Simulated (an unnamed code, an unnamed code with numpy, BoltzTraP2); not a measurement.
# Strain and the band edges of AgI (Iodargyrite), part 2 of 2

Wanted: volume and shear deformation potentials of AgI (Iodargyrite), with elastic constants from the same runs.

unnamed code; DFT PBE, scalar-relativistic, plane waves, PAW.

So far. Step 5 (Strained cell: uniform, -0.5 %): The pressure is 2.37 GPa.

The database entry behind the starting cell is an old determination (1935), so it need not match the best structure at ambient conditions.

**8. Strained cell: along z, +0.5 %**

A stretch along z gives the potentials and stresses for that axis.

The cell differs from the one that the last finished run ended in (a 4.567 → 4.590 Å, c 7.520 → 7.558 Å; other edges change by under 0.2 %).

File input.yaml:

```yaml
crystal:
  lattice:
    - [4.590000229, 0.0, 0.0]
    - [-2.2950001145, 3.9750568017, 0.0]
    - [0.0, 0.0, 7.5576]
  atoms:
    - { symbol: Ag, position: [0.6666666667, 0.3333333333, 0.627934231] }
    - { symbol: Ag, position: [0.3333333333, 0.6666666667, 0.127934231] }
    - { symbol: I, position: [0.6666666667, 0.3333333333, 0.002065769] }
    - { symbol: I, position: [0.3333333333, 0.6666666667, 0.502065769] }
kpoints:
  mp_grid: { grid: [6, 6, 4] }
hamiltonian:
  xc: pbe
scf:
  occupations: { method: gaussian, width: 0.01 }
  n_extra_bands: 8
output:
  forces: true
  stress: true
  eigenvalues: true
  eigenstates: { kpoints: [[0.0, 0.0, 0.0], [0.0, 0.0, 0.0]] }
  write_potential: true
  volumetric_format: npy
relax:
  adjacent_minimum: "off"
  f_tol: 0.002
  max_steps: 30
```

Run with:

```bash
dft run input.yaml --threads 2 --pin off --max-ram 5120MiB --backend cpu --events-out ev --progress --plain --runs-dir out
```

Numbers of over 12 decimals in the logs are rounded to 6 here.

Output:

```text
[...]
Crystal: 4 atoms, lattice volume = 137.892 Å³
Basis set: ecut = 420 eV, 2743 PW (Γ), exchange–correlation on 64×64×108 points (8 copies of the dense FFT grid, shifted against one another)
Bands: 44, of which v1, the nominal top of the filled ones, is band 36 counted from 1 (35 counted from 0)
Symmetry: 12 space group operations
[...]
--- Relaxed structure (3 steps of the walk, 3 accepted, 0 SCFs on fresh bases) ---
  F+E_penalty+E_count = -30207.97273510 eV   max|allowed force component| = 9.952e-5 eV/Å
  atoms:
    - { symbol: Ag, position: [0.666667, 0.333333, 0.628639] }
    - { symbol: Ag, position: [0.333333, 0.666667, 0.128639] }
    - { symbol: I, position: [0.666667, 0.333333, 0.00136113] }
    - { symbol: I, position: [0.333333, 0.666667, 0.501361] }
[key lines of the parts left out:]
SCF converged after 5 iterations
Free energy (F): -30207.972735 eV
Fermi energy:    7.393053 eV
P = ⅓ Tr σ = 1.6419 GPa (16.419 kbar)
```

Run time: 5.9 s. Hardware: 2 threads of AMD EPYC 9R45, shared host; peak memory 0.47 GiB.

From the run's Fermi level; bands 1 to 36 are filled. Levels at the listed points:

```tsv
k1	k2	k3	band 34 (eV)	band 35 (eV)	band 36 (eV)	band 37 (eV)	band 38 (eV)	band 39 (eV)
0	0	0	-0.7502	-0.6815	-0.6815	0.6815	1.999	5.117
0	0	0	-0.7502	-0.6815	-0.6815	0.6815	1.999	5.117
```

**9. Strained cell: along z, -0.5 %**

The opposite sign, so that central differences cancel the even orders.

The cell differs from the one that the last finished run ended in (c 7.558 → 7.482 Å).

Edit input.yaml of step 8 so:

```diff
@@ -4,3 +4,3 @@
     - [-2.2950001145, 3.9750568017, 0.0]
-    - [0.0, 0.0, 7.5576]
+    - [0.0, 0.0, 7.4824]
   atoms:
```

Output:

```text
[...]
Crystal: 4 atoms, lattice volume = 136.520 Å³
Basis set: ecut = 420 eV, 2695 PW (Γ), exchange–correlation on 64×64×108 points (8 copies of the dense FFT grid, shifted against one another)
Bands: 44, of which v1, the nominal top of the filled ones, is band 36 counted from 1 (35 counted from 0)
Symmetry: 12 space group operations
[...]
--- Relaxed structure (3 steps of the walk, 3 accepted, 0 SCFs on fresh bases) ---
  F+E_penalty+E_count = -30207.95703910 eV   max|allowed force component| = 8.469e-5 eV/Å
  atoms:
    - { symbol: Ag, position: [0.666667, 0.333333, 0.627228] }
    - { symbol: Ag, position: [0.333333, 0.666667, 0.127228] }
    - { symbol: I, position: [0.666667, 0.333333, 0.00277169] }
    - { symbol: I, position: [0.333333, 0.666667, 0.502772] }
[key lines of the parts left out:]
SCF converged after 4 iterations
Free energy (F): -30207.957039 eV
Fermi energy:    7.542481 eV
P = ⅓ Tr σ = 2.0011 GPa (20.011 kbar)
```

Run time: 5.4 s. Hardware: 2 threads; peak memory 0.5 GiB; 10 s of CPU time.

From the run's Fermi level; bands 1 to 36 are filled. Levels at the listed points:

```tsv
k1	k2	k3	band 34 (eV)	band 35 (eV)	band 36 (eV)	band 37 (eV)	band 38 (eV)	band 39 (eV)
0	0	0	-0.7525	-0.6852	-0.6852	0.6852	1.93	5.062
0	0	0	-0.7525	-0.6852	-0.6852	0.6852	1.93	5.062
```

**10. Deformation potentials**

Levels of different cells share no zero. Differences between bands need none; single edges are taken against the potential at the nuclei and a deep semicore band.

This step: DFT PBE, scalar-relativistic, plane waves, PAW (unnamed code with numpy post-processing).

Numbers from this step:

```yaml
modulus_for_uniform_scaling_voigt: 35.3 GPa
conduction_volume_potential: -4.171 eV, from the deepest semicore band
valence_volume_potential: -4.113 eV, from the deepest semicore band
longitudinal_constants: 41.2, 41.2, 46.8 GPa, along x, y and z of the run's Cartesian frame, ions relaxed
bulk_modulus: 35.2 GPa
volume_deformation_potential_of_the_gap: -0.058 eV, dE_gap/dlnV
pressure_coefficient_of_the_gap: 1.6 meV/GPa
```

Central differences at +-0.005; hydro per unit volume strain; mean over a degenerate set; potential at the nuclei: smooth potential under a Gaussian of 0.2 Å, mean over atoms; neither reference gives absolute potentials; axial rows are left out, since a level close to the edge can cross it under strain. Deformation, by row:

```tsv
strain	band	point	kx (Å⁻¹)	ky (Å⁻¹)	kz (Å⁻¹)	dE/d(strain), from the electrostatic potential at the nuclei (eV)	the same from the deepest semicore band (eV)	lowest branch less the mean (eV)	highest branch less the mean (eV)
hydro	conduction	Γ	0	0	0	-3.874	-4.171	-	-
hydro	valence	Γ	0	0	0	-3.817	-4.113	0	0
```

One per cent more volume, by uniform scaling, moves the gap of 1.37 eV by -1 meV.

**11. What came out**

- modulus for uniform scaling (Voigt): 35.3 GPa
- conduction volume potential: -4.171 eV, from the deepest semicore band
- valence volume potential: -4.113 eV, from the deepest semicore band
- longitudinal constants: 41.2, 41.2, 46.8 GPa, along x, y and z of the run's Cartesian frame, ions relaxed
- bulk modulus: 35.2 GPa
- volume deformation potential of the gap: -0.058 eV, dE_gap/dlnV
- pressure coefficient of the gap: 1.6 meV/GPa

What this shows: The gap changes by -0.06 eV per unit of uniform volume strain, and by 2 meV per GPa of hydrostatic pressure. The gap hardly moves with uniform scaling of the cell. Differences between bands need no reference. Shifts of a single edge depend on the reference, and neither one used here is absolute. Spin–orbit coupling is left out, which can shift and split bands of the heavier elements. The cell is held at the given size, where this functional leaves a pressure of 1.8 GPa; gaps, masses and elastic constants belong to that cell.

[Launcher and loader lines and one remark on files are left out of these logs.]

[Logs are printed without paths, hosts, clocks, repeated set-up lines and the standing remarks that a program may print on its own settings, such as how far it seeks lower states.]

[Hosts, paths, dates, database ids (printed as entryN), source tags and the programs' standing remarks are cut or masked in the printed files.]
